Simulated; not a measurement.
# Magnetic state of CoO from several starts

Aim: find out whether CoO carries moments, and which collinear order costs least.

Main program and level: unnamed code; r²SCAN with U = 2.27 eV on Co d; plane-wave spin-polarised DFT, collinear, default PAW files, self-consistent single point.

## Step 1: Starting point

It takes space group R-3m (No. 166, trigonal). The conventional cell has a = 3.011 Å, b = 3.011 Å, c = 7.320 Å, α = 90.00°, β = 90.00°, γ = 120.00°. Nearest to Co lie 6 O at 2.12 Å. Nearest to O lie 6 Co at 2.12 Å. Farther neighbours and most contacts between anions are not listed.

Structure file:

```cif
data_structure
_symmetry_space_group_name_H-M 'R-3m:H'
_symmetry_Int_Tables_number 166
_cell_length_a 3.0109
_cell_length_b 3.0109
_cell_length_c 7.3198
_cell_angle_alpha 90.000
_cell_angle_beta 90.000
_cell_angle_gamma 120.000
_cell_volume 57.47
loop_
_atom_site_label
_atom_site_type_symbol
_atom_site_symmetry_multiplicity
_atom_site_Wyckoff_symbol
_atom_site_fract_x
_atom_site_fract_y
_atom_site_fract_z
_atom_site_occupancy
Co1 Co 3 a 0.00000 0.00000 0.00000 1
O1 O 3 b 0.33333 0.66667 0.16667 1
```

## Step 2: Run 1 (ferro +)

A self-consistent run from these starting moments shows which magnetic state they lead to.

All moments start parallel, the simplest order.

The input, input.yaml:

```yaml
crystal:
  lattice:
    - [1.5054695445, 0.8691832468, 2.4399269062]
    - [-1.5054695445, 0.8691832468, 2.4399269062]
    - [0.0, -1.7383664936, 2.4399269062]
  atoms:
    - { symbol: Co, position: [0.0, 0.0, 0.0], spin: 3.0 }
    - { symbol: O, position: [0.5, 0.5, 0.5] }
magnetization:
  spin_polarized: true
kpoints:
  mp_grid: { grid: [12, 12, 12] }
hamiltonian:
  xc: r2scan
  hubbard: { sites: [{ species: Co, l: d, u_eff: 2.27 }] }
scf:
  occupations: { method: fermi_dirac, width: 0.1 }
checkpoint:
  write: ground.run
  compress: false
  write_wavefunctions: false
  write_every: 100000
```

Run with:

```sh
dft run input.yaml --threads 2 --pin off --max-ram 5120MiB --backend cpu --events-out ev --progress --plain --runs-dir out
```

Numbers of over 12 decimals in the logs are rounded to 6 here.

Output:

```text
Co: projections on atomic orbitals take those of the free atom [Ne] 3s2 3p6 3d7 4s2, of charge +0.00 (hamiltonian.pseudopotentials.projection_atoms); the dataset's partial waves leave at most 1.4e-6 of an orbital's norm unspanned inside its sphere
O: projections on atomic orbitals take those of the free atom [He] 2s2 2p4, of charge +0.00 (hamiltonian.pseudopotentials.projection_atoms); the dataset's partial waves leave at most 1.9e-8 of an orbital's norm unspanned inside its sphere
Engine: dft, aarch64-unknown-linux-gnu
Pseudopotentials: kind: paw
Pseudopotential: Co, paw, valence charge 17, recommended cutoff 500 eV (meta_gga), Co.paw
Pseudopotential: O, paw, valence charge 6, recommended cutoff 500 eV (meta_gga), O.paw
Functional definition: r2SCAN
  parameter k0 = 0.174
  parameter k1 = 0.065
  parameter a1 = 4.9479
  exchange = r2scan_x(k0 = k0, k1 = k1, a1 = a1)
  correlation = r2scan_c
Crystal: 2 atoms, lattice volume = 19.156 Å³
Basis set: ecut = 500 eV, 531 PW (Γ), exchange–correlation on 96×96×96 points (64 copies of the dense FFT grid, shifted against one another)
Bands: 17, of which v1, the nominal top of the filled ones, is band 12 counted from 1 (11 counted from 0)
Symmetry: 12 space group operations
Space group: R-3m (ITA 166), of the structure as read, at distance tolerance 2.7e-5 Å
Magnetic group: BNS 166.97 (UNI 1327), of the structure as read, at distance tolerance 2.7e-5 Å
k-points: 189 of 1728
Non-local potential: Co, projectors of the file, l = 0: 3, l = 1: 2, l = 2: 3, l = 3: 1
Non-local potential: O, projectors of the file, l = 0: 2, l = 1: 2, l = 2: 1
PAW form: soft (Blöchl's): semilocal exchange-correlation on the pseudo side does not see the compensation charge
PAW frozen core: Co, regenerated for the run's functional (the file was generated under x = pbe(κ = 0.804, μ = 0.219515), c = pbe(β = 0.066725))
PAW frozen core: O, regenerated for the run's functional (the file was generated under x = pbe(κ = 0.804, μ = 0.219515), c = pbe(β = 0.066725))
PAW one-centre angular grid: Co, 590 points (default); XC on 160 Gauss nodes
PAW one-centre angular grid: O, 302 points (default); XC on 160 Gauss nodes
Initial density: superposition of atomic densities (chi_scale 0.1, normalization cell, long waves kept (reshape's long-wave potential 0.00 eV rms))
Starting moments: Σ|m| = 3 μB on 1 of 2 sites
Initial wavefunctions: pseudopotential atomic-orbital guess
Functional: x = r2scan, c = r2scan; τ floored in thin density (d = 2e-4 eV/Å³)
SCF iter   1: F=—  HF=-5698.595682 eV  |F-HF|=—  |Δ(HF+E_count)|=         —  Δρ=2.63e-1 (↑8.56e-2 ↓2.63e-1)  dr2=1.73e1  dr2_τ=2.38e-1  dr2_m=1.63e0  M=2.103 μB ∫|m|=2.103 μB  β_m=0.30  ethr=3.10e-3  ⟨swp⟩=5.1  Hψ=27542  notcnv=0
preconditioner: auto → none  [metal: Δε(μ)=0.008 eV  Ē_g=15.390 eV  σ=0.100 eV  W_gap=0.02  n_scr=8 (ndim 8)  ℏωp=32.9 eV  f_vac=0.000  D(μ)=3.14/eV (n_scr^D=58)  sad-step TF]
SCF iter   2: F=—  HF=-5697.439201 eV  |F-HF|=—  |Δ(HF+E_count)|=    1.16e0  Δρ=7.40e-2 (↑5.20e-2 ↓7.40e-2)  dr2=5.17e-1  dr2_τ=1.05e-1  dr2_m=4.47e-1  M=3.000 μB ∫|m|=3.000 μB  β_m=1.00  ethr=3.10e-3  ⟨swp⟩=3.0  Hψ=17593  notcnv=0  defer=3  κ⁻¹=1.0e0(r=1)
SCF iter   3: F=—  HF=-5697.742727 eV  |F-HF|=—  |Δ(HF+E_count)|=   3.04e-1  Δρ=2.67e-2 (↑2.67e-2 ↓2.57e-2)  dr2=1.65e-1  dr2_τ=8.46e-3  dr2_m=6.73e-3  M=3.000 μB ∫|m|=3.016 μB  β_m=1.00  ethr=2.25e-3  ⟨swp⟩=2.5  Hψ=15133  notcnv=0  κ⁻¹=4.0e-3(r=2)
SCF iter   4: F=—  HF=-5698.064975 eV  |F-HF|=—  |Δ(HF+E_count)|=   3.22e-1  Δρ=1.06e-2 (↑9.96e-3 ↓1.06e-2)  dr2=1.54e-2  dr2_τ=1.70e-3  dr2_m=5.95e-4  M=2.998 μB ∫|m|=3.019 μB  β_m=1.20  ethr=7.19e-4  ⟨swp⟩=2.3  Hψ=11769  notcnv=0
Mixer restart at iter 4: flushing history
spin-set hold released at iteration 4 (site moments contracting): the magnetisation degrees of freedom join the quasi-Newton model from the next iteration; the mixer history was flushed
SCF iter   5: F=—  HF=-5698.214841 eV  |F-HF|=—  |Δ(HF+E_count)|=   1.50e-1  Δρ=8.91e-3 (↑7.12e-3 ↓8.91e-3)  dr2=1.15e-2  dr2_τ=5.27e-4  dr2_m=5.04e-4  M=2.999 μB ∫|m|=3.025 μB  β_m=1.20  ethr=6.70e-5  ⟨swp⟩=2.2  Hψ=12706  notcnv=0  κ⁻¹=1.0e0(r=1)
SCF iter   6: F=—  HF=-5698.331827 eV  |F-HF|=—  |Δ(HF+E_count)|=   1.17e-1  Δρ=6.64e-3 (↑4.67e-3 ↓6.64e-3)  dr2=4.04e-3  dr2_τ=3.02e-4  dr2_m=8.44e-4  M=2.997 μB ∫|m|=3.024 μB  β_m=1.20  ethr=5.00e-5  ⟨swp⟩=2.0  Hψ=11660  notcnv=0  κ⁻¹=7.5e-1(r=2)
SCF iter   7: F=—  HF=-5698.394070 eV  |F-HF|=—  |Δ(HF+E_count)|=   6.22e-2  Δρ=1.07e-2 (↑3.86e-3 ↓1.07e-2)  dr2=7.73e-3  dr2_τ=1.99e-4  dr2_m=2.15e-3  M=2.996 μB ∫|m|=3.025 μB  β_m=1.20  ethr=1.76e-5  ⟨swp⟩=2.0  Hψ=12910  notcnv=0  defer=49  κ⁻¹=4.9e-2(r=3)
SCF iter   8: F=—  HF=-5698.384221 eV  |F-HF|=—  |Δ(HF+E_count)|=   9.85e-3  Δρ=1.98e-3 (↑1.98e-3 ↓1.85e-3)  dr2=6.75e-4  dr2_τ=3.71e-5  dr2_m=2.61e-5  M=2.995 μB ∫|m|=3.024 μB  β_m=1.20  ethr=1.76e-5  ⟨swp⟩=2.1  Hψ=11957  notcnv=0  defer=133  κ⁻¹=1.4e-2(r=4)
SCF iter   9: F=—  HF=-5698.385177 eV  |F-HF|=—  |Δ(HF+E_count)|=   9.56e-4  Δρ=1.60e-3 (↑7.25e-4 ↓1.60e-3)  dr2=4.32e-4  dr2_τ=7.20e-6  dr2_m=9.57e-5  M=2.996 μB ∫|m|=3.025 μB  β_m=1.20  ethr=2.93e-6  ⟨swp⟩=2.0  Hψ=10951  notcnv=0  defer=142  κ⁻¹=4.3e-3(r=5)
[...]
SCF 1 converged in 15 iterations: F = -5698.385033 eV  dr2 = 2.66e-9
  greatest PAW one-centre occupation: 1.008 electrons in one spin orbital (limit 2), on the Co atom at site 0 (counted from 0), in its partial waves of l = 1
Following the negative reading down, search 1: the free energy F (with its fill's electron-count term) along its direction. At the converged state itself: F - F(close) = -2.055e-10 eV
  point 1 (+, 4.0e-4 eV away): F - F(close) = -1.286e-3 eV
  point 2 (+, 1.6e-3 eV away): F - F(close) = -5.346e-3 eV
  point 3 (+, 6.4e-3 eV away): F - F(close) = -2.267e-2 eV
  point 4 (+, 2.6e-2 eV away): F - F(close) = -9.544e-2 eV
  point 5 (+, 1.0e-1 eV away): F - F(close) = -3.252e-1 eV
  point 6 (+, 4.1e-1 eV away): F - F(close) = -6.261e-1 eV
  point 7 (+, 1.6e0 eV away): F - F(close) = -7.676e-1 eV
  point 8 (+, 6.6e0 eV away): F - F(close) = -7.477e-1 eV
  point 9 (-, 1.0e-1 eV away): F - F(close) = -1.104e-1 eV
  point 10 (-, 4.1e-1 eV away): F - F(close) = -1.507e-1 eV
  point 11 (-, 1.6e0 eV away): F - F(close) = -1.473e-1 eV
Initial density: handed on by an earlier stage of this run
Starting moments: Σ|m| = 3 μB on 1 of 2 sites; this step starts from the density that it was given
Initial wavefunctions: those handed on with the density
[...]
preconditioner: auto → none  [insulator: Δε(μ)=1.395 eV  Ē_g=15.711 eV  σ=0.100 eV  W_gap=1.00  n_scr=8 (ndim 8)  ℏωp=32.9 eV  f_vac=0.000  D(μ)=0.00/eV (n_scr^D=0)  ε∞_Penn≈5.4]
[...]
SCF iter   6: F=—  HF=-5699.209140 eV  |F-HF|=—  |Δ(HF+E_count)|=   1.81e-4  Δρ=2.14e-4 (↑2.08e-4 ↓2.14e-4)  dr2=5.86e-6  dr2_τ=2.87e-7  dr2_m=4.39e-8  M=3.000 μB ∫|m|=3.016 μB  β_m=1.20  ethr=3.25e-7  ⟨swp⟩=2.1  Hψ=11339  notcnv=0  κ⁻¹=4.1e-4(r=5)
SCF iter   7: F=—  HF=-5699.209176 eV  |F-HF|=—  |Δ(HF+E_count)|=   3.58e-5  Δρ=1.39e-4 (↑1.22e-4 ↓1.39e-4)  dr2=2.35e-6  dr2_τ=9.19e-8  dr2_m=1.39e-7  M=3.000 μB ∫|m|=3.016 μB  β_m=1.20  ethr=2.55e-8  ⟨swp⟩=2.0  Hψ=9689  notcnv=0  κ⁻¹=5.8e-5(r=6)
SCF iter   8: F=—  HF=-5699.209199 eV  |F-HF|=—  |Δ(HF+E_count)|=   2.33e-5  Δρ=1.91e-5 (↑1.58e-5 ↓1.91e-5)  dr2=6.21e-8  dr2_τ=8.36e-9  dr2_m=2.73e-8  M=3.000 μB ∫|m|=3.016 μB  β_m=1.20  ethr=4.35e-10  ⟨swp⟩=3.3  Hψ=27127  notcnv=0  κ⁻¹=5.5e-6(r=7)
SCF iter   9: F=—  HF=-5699.209199 eV  |F-HF|=—  |Δ(HF+E_count)|=   4.01e-7  Δρ=6.14e-6 (↑6.14e-6 ↓5.91e-6)  dr2=1.39e-8  dr2_τ=7.69e-10  dr2_m=1.02e-9  M=3.000 μB ∫|m|=3.016 μB  β_m=1.20  ethr=2.70e-10  ⟨swp⟩=3.7  Hψ=19712  notcnv=0  κ⁻¹=5.2e-7(r=8)
SCF iter  10: F=-5699.209200 eV  HF=-5699.209200 eV  |F-HF|=6.85e-8  |Δ(HF+E_count)|=   8.54e-8  Δρ=3.46e-6 (↑3.46e-6 ↓3.46e-6)  dr2=5.30e-9  dr2_τ=2.18e-10  dr2_m=1.66e-10  M=3.000 μB ∫|m|=3.016 μB  ethr=6.05e-11  ⟨swp⟩=2.2  Hψ=12852  notcnv=0
SCF 2 converged in 10 iterations: F = -5699.209200 eV  dr2 = 5.30e-9
  greatest PAW one-centre occupation: 1.007 electrons in one spin orbital (limit 2), on the Co atom at site 0 (counted from 0), in its partial waves of l = 1
The result is that of the SCF that stage 1 started: 0.82 eV lower in free energy than the state whose close was followed first; 15 iterations were spent on what was left
Symmetry: 4 space group operations
k-points: 476 of 1728
Initial density: read from a saved state, or passed on in memory by an earlier SCF of this step, an earlier step, the calling program or the single point that the run made first
Initial wavefunctions: those read from a saved state, or passed on in memory by an earlier step or the calling program
iter 1 solved again at ethr=2.31e-11 eV; its pass at ethr=4.35e-6 eV (dr2=5.32e-9 eV) is discarded
SCF iter   1: F=-5699.209200 eV  HF=-5699.209200 eV  |F-HF|=6.86e-8  |Δ(HF+E_count)|=         —  Δρ=3.47e-6 (↑3.47e-6 ↓3.47e-6)  dr2=5.32e-9  dr2_τ=2.19e-10  dr2_m=1.70e-10  M=3.000 μB ∫|m|=3.016 μB  ethr=2.31e-11  ⟨swp⟩=1.0  Hψ=94698  notcnv=0
preconditioner: auto → none  [insulator: Δε(μ)=1.786 eV  Ē_g=15.766 eV  σ=0.100 eV  W_gap=1.00  n_scr=8 (ndim 8)  ℏωp=32.9 eV  f_vac=0.000  D(μ)=0.00/eV (n_scr^D=0)  ε∞_Penn≈5.3]
SCF iter   2: F=-5699.206213 eV  HF=-5699.206134 eV  |F-HF|=7.88e-5  |Δ(HF+E_count)|=   3.07e-3  Δρ=9.42e-4 (↑5.30e-4 ↓9.42e-4)  dr2=1.31e-4  dr2_τ=7.29e-6  dr2_m=1.28e-5  M=3.000 μB ∫|m|=3.016 μB  ethr=4.35e-6  ⟨swp⟩=4.1  Hψ=130343  notcnv=0
SCF iter   3: F=-5699.209195 eV  HF=-5699.209200 eV  |F-HF|=5.50e-6  |Δ(HF+E_count)|=   3.07e-3  Δρ=1.15e-4 (↑1.14e-4 ↓1.15e-4)  dr2=5.47e-6  dr2_τ=4.45e-8  dr2_m=9.45e-8  M=3.000 μB ∫|m|=3.016 μB  ethr=1.55e-6  ⟨swp⟩=4.0  Hψ=72775  notcnv=0
SCF iter   4: F=-5699.209200 eV  HF=-5699.209200 eV  |F-HF|=3.33e-9  |Δ(HF+E_count)|=   6.28e-7  Δρ=3.79e-6 (↑3.79e-6 ↓3.53e-6)  dr2=4.65e-9  dr2_τ=1.14e-10  dr2_m=2.32e-10  M=3.000 μB ∫|m|=3.016 μB  ethr=4.35e-10  ⟨swp⟩=2.8  Hψ=57041  notcnv=0
SCF 3 converged in 4 iterations: F = -5699.209200 eV  dr2 = 4.65e-9
an SCF along what the orbitals of the run's state read of its open shells (or to have them read: on a GPU, or by another smearing), with 8 of the crystal's symmetry operations given up (476 k-points in place of 189), reached no lower state that the run goes on to. This is no proof of a minimum
SCF converged after 10 iterations
Magnetization: 3.0000 μB (13.0000 up, 10.0000 down)
Absolute magnetization: 3.0132 μB (∫|ρ↑−ρ↓|, with the PAW one-centre terms)
Spin contamination: 0.0041 ħ² per cell (⟨S²⟩ above its minimum at these occupations)
Per-site moments (μB) at R_I (Å): [(2.636920, 0.876039), (0.220832, 0.876039)]
Free energy (F): -5699.209200 eV
Harris-Foulkes:  -5699.209200 eV  (|F-HF|=6.85e-8)
Internal energy: -5699.209196 eV  (E = F + TS)
E sigma→0 (E₀):  -5699.209198 eV
Entropy (-TS):   -0.000004 eV (-0.002 meV/atom)
Fermi energy:    14.349420 eV
--- Per-component energies (eV) ---
  E_band       = -337.888552
  E_kinetic    = 619.079206
  E_local      = -3425.553846  (includes V_loc(G=0)·N_el)
  E_nonlocal   = 517.767384
  E_hartree    = 1408.635666
  E_xc         = -227.342632
  E_vxc        = -329.222181  (∫ρ·V_xc dr)
  E_hubbard    = 0.323039  (on-site DFT+U / exact-exchange correction)
  E_vhub       = -7.589425  (the Hubbard potential's part of the band-sum identity)
  E_paw        = -1689.107666  (= ΣΔE_a)
  E_vpaw       = -550.216336  (= ΣTr[D̂ρ^β])
  E_aug_tail   = 0.001076  (compensation charges beyond the density's cutoff)
  E_vtau       = 20.577194  (kinetic-family band-sum trace: ∫τ·v_τ [+ j·A + Jᵃ·Aᵃ] dr)
  E_ewald      = -2902.684276
  E_core_change = -0.327147  (= ΣΔE_core)
  E_smearing   = -0.000004  (= −TS)
  E_closure    = 0.000000  (closes the sum)
  Σ components = -5699.209200   (vs F -5699.209200, Δ=0.00e0)
--- Band table (eV; the first three rows and the last of 378) ---
  k-point 0 ↑: bands = [... 8 lower, 9.5213, 9.5213, 10.8073, 10.8305, 10.8305, 15.2913, 31.2896, 32.4622, ... 1 higher]
  k-point 1 ↑: bands = [... 8 lower, 9.2926, 9.4840, 10.6135, 11.0836, 11.1466, 15.8104, 29.7993, 32.2592, ... 1 higher]
  k-point 2 ↑: bands = [... 8 lower, 8.7169, 9.5455, 10.4798, 11.6591, 11.7692, 16.9314, 27.7793, 31.3817, ... 1 higher]
  k-point 188 ↓: bands = [... 8 lower, 11.9844, 11.9844, 16.3949, 18.3867, 18.3867, 19.9008, 25.3673, 28.4951, ... 1 higher]
Occupation matrices written to <dir>
```

Wall time 2 min (2 threads of Arm Neoverse V1, shared host); peak memory 1.3 GiB; 3.9 min of CPU time.

Site moment by atom:

```csv
atom,site moment (μB)
Co1,2.64
O2,0.22
```

The run ends ferromagnetic, with moments up to 2.64 μB.

## Step 3: Start 2: antiferro q=(0,0,1/2) +−

Wavevectors q are in fractions of the reciprocal vectors of the first cell as typed.

Opposed moments come next; the k mesh has the same density, so that energies compare.

The shells start from the occupation matrices of the lowest run so far, in the hope that the orders share one orbital state.

The cell is doubled to 4 atoms to hold this order.

The input, input.yaml:

```yaml
crystal:
  lattice:
    - [1.5054695445, 0.8691832468, 2.4399269062]
    - [-1.5054695445, 0.8691832468, 2.4399269062]
    - [0.0, -3.4767329872, 4.8798538124]
  atoms:
    - { symbol: Co, position: [0.0, 0.0, 0.0], spin: 3.0 }
    - { symbol: Co, position: [0.0, 0.0, 0.5], spin: -3.0 }
    - { symbol: O, position: [0.5, 0.5, 0.25] }
    - { symbol: O, position: [0.5, 0.5, 0.75] }
magnetization:
  spin_polarized: true
kpoints:
  mp_grid: { grid: [12, 12, 6] }
hamiltonian:
  xc: r2scan
  hubbard:
    occupation_matrices:
      a0_more:
        matrix:
          - [0.998, 0.0, 0.0, 0.0, 0.0]
          - [0.0, 0.9968, 0.0, 0.0, -0.0008]
          - [0.0, 0.0, 0.9968, -0.0008, 0.0]
          - [0.0, 0.0, -0.0008, 0.9975, 0.0]
          - [0.0, -0.0008, 0.0, 0.0, 0.9975]
      a0_less:
        matrix:
          - [0.0494, 0.0, 0.0, 0.0, 0.0]
          - [0.0, 0.5991, 0.0, 0.0, -0.4337]
          - [0.0, 0.0, 0.5991, -0.4337, 0.0]
          - [0.0, 0.0, -0.4337, 0.5091, 0.0]
          - [0.0, -0.4337, 0.0, 0.0, 0.5091]
    sites:
      - { site: 0, l: d, u_eff: 2.27, starting_ns: [{ spin: up, occupation_matrix: a0_more }, { spin: down, occupation_matrix: a0_less }] }
      - { site: 1, l: d, u_eff: 2.27, starting_ns: [{ spin: up, occupation_matrix: a0_less }, { spin: down, occupation_matrix: a0_more }] }
scf:
  occupations: { method: fermi_dirac, width: 0.1 }
  lower_state_search: "off"
checkpoint:
  write: ground.run
  compress: false
  write_wavefunctions: false
  write_every: 100000
```

Output:

```text
[...]
Crystal: 4 atoms, lattice volume = 38.313 Å³
Basis set: ecut = 500 eV, 1007 PW (Γ), exchange–correlation on 96×96×180 points (64 copies of the dense FFT grid, shifted against one another)
Bands: 32, of which v1, the nominal top of the filled ones, is band 23 counted from 1 (22 counted from 0)
Symmetry: 4 space group operations
[...]
k-points: 242 of 864
[...]
Starting moments: Σ|m| = 6 μB on 2 of 4 sites
Starting magnetic order: antiferromagnet; a translation exchanges its spin sublattices: spin-degenerate at every k-point
[...]
the translation (0, 0, 0.5) carries every atom to within crystal.symmetry.tolerance of an atom of its element with the starting moment reversed, but both spin channels are solved: the dense FFT box has an odd point count along it
SCF iter   1: F=-11382.047577 eV  HF=-11398.127776 eV  |F-HF|=1.61e1  |Δ(HF+E_count)|=         —  Δρ=1.53e-1 (↑1.53e-1 ↓1.53e-1)  dr2=2.08e1  dr2_τ=3.50e-1  dr2_m=1.46e0  M=-0.000 μB ∫|m|=4.390 μB  β_m=0.30  ethr=3.10e-3  ⟨swp⟩=5.5  Hψ=56726  notcnv=0  defer=309
[...]
spin=Collinear: Kerker preconditioning applied to the charge; magnetization (m = ρ↑ − ρ↓) channel mixes plain (no charge-response kernel on spin).
SCF iter   2: F=-11398.095298 eV  HF=-11396.838923 eV  |F-HF|=1.26e0  |Δ(HF+E_count)|=    1.29e0  Δρ=5.90e-2 (↑5.90e-2 ↓5.90e-2)  dr2=1.08e0  dr2_τ=1.30e-1  dr2_m=5.74e-1  M=-0.000 μB ∫|m|=5.370 μB  β_m=1.00  ethr=3.10e-3  ⟨swp⟩=3.0  Hψ=39260  notcnv=0  defer=682  κ⁻¹=1.0e0(r=1)
[...]
SCF iter  20: F=-11398.545644 eV  HF=-11398.545644 eV  |F-HF|=8.45e-8  |Δ(HF+E_count)|=   5.59e-7  Δρ=8.95e-6 (↑8.91e-6 ↓8.95e-6)  dr2=1.11e-8  dr2_τ=1.33e-9  dr2_m=1.46e-8  M=-0.000 μB ∫|m|=5.584 μB  ethr=3.86e-11  ⟨swp⟩=3.0  Hψ=39778  notcnv=0
SCF 1 converged in 20 iterations: F = -11398.545644 eV  dr2 = 1.11e-8
[...]
this state was not tested for a lower state beside it, because the mixer in use, unlike msr1, does not test its closes by its own steps (another_mixer; see scf.mixing.algorithm and scf.lower_state_search)
SCF converged after 20 iterations
Magnetization: -0.0000 μB (23.0000 up, 23.0000 down)
Absolute magnetization: 5.5785 μB (∫|ρ↑−ρ↓|, with the PAW one-centre terms)
[...]
Per-site moments (μB) at R_I (Å): [(2.587304, 0.876039), (-2.587304, 0.876039), (3.218633942670542e-7, 0.876039), (3.218633944174616e-7, 0.876039)]
Free energy (F): -11398.545644 eV
[...]
Internal energy: -11398.545644 eV  (E = F + TS)
E sigma→0 (E₀):  -11398.545644 eV
Entropy (-TS):   -0.000000 eV (-0.000 meV/atom)
Fermi energy:    14.272127 eV
[...]
--- Specified on-site occupations, and those of the state reported ---
  electrons in the specified blocks: 14.5048 specified, 14.5523 found
  site 1 (l=d) ↑: largest change of an orbital's occupation 0.0221; electrons 2.2658 specified, 2.2952 found; spectral distance 0.0203
  site 0 (l=d) ↓: largest change of an orbital's occupation 0.0221; electrons 2.2658 specified, 2.2952 found; spectral distance 0.0203
[...]
Occupation matrices written to <dir>
```

Run time: 71 s. Hardware: 2 threads; peak memory 0.93 GiB; 2.4 min of CPU time.

Site moment by atom:

```csv
atom,site moment (μB)
Co1,2.59
Co2,-2.59
O3,0.00
O4,0.00
```

The run ends antiferromagnetic, with moments up to 2.59 μB, 31.8 meV an atom below the first run in free energy.

(Part 1 of 2 ends here.)

[Logs and program files are shortened in this print: banners, set-up blocks, solver, clock and traceback lines can be left out without a mark of their own.]

[Logs are printed without paths, hosts, clocks, repeated set-up lines and the standing remarks that a program may print on its own settings, such as how far it seeks lower states.]

[Hosts, paths, dates, database ids (printed as entryN), source tags and the programs' standing remarks are cut or masked in the printed files.]

[Where a cell is said to come from a database of computed structures, the database is the Materials Project.]
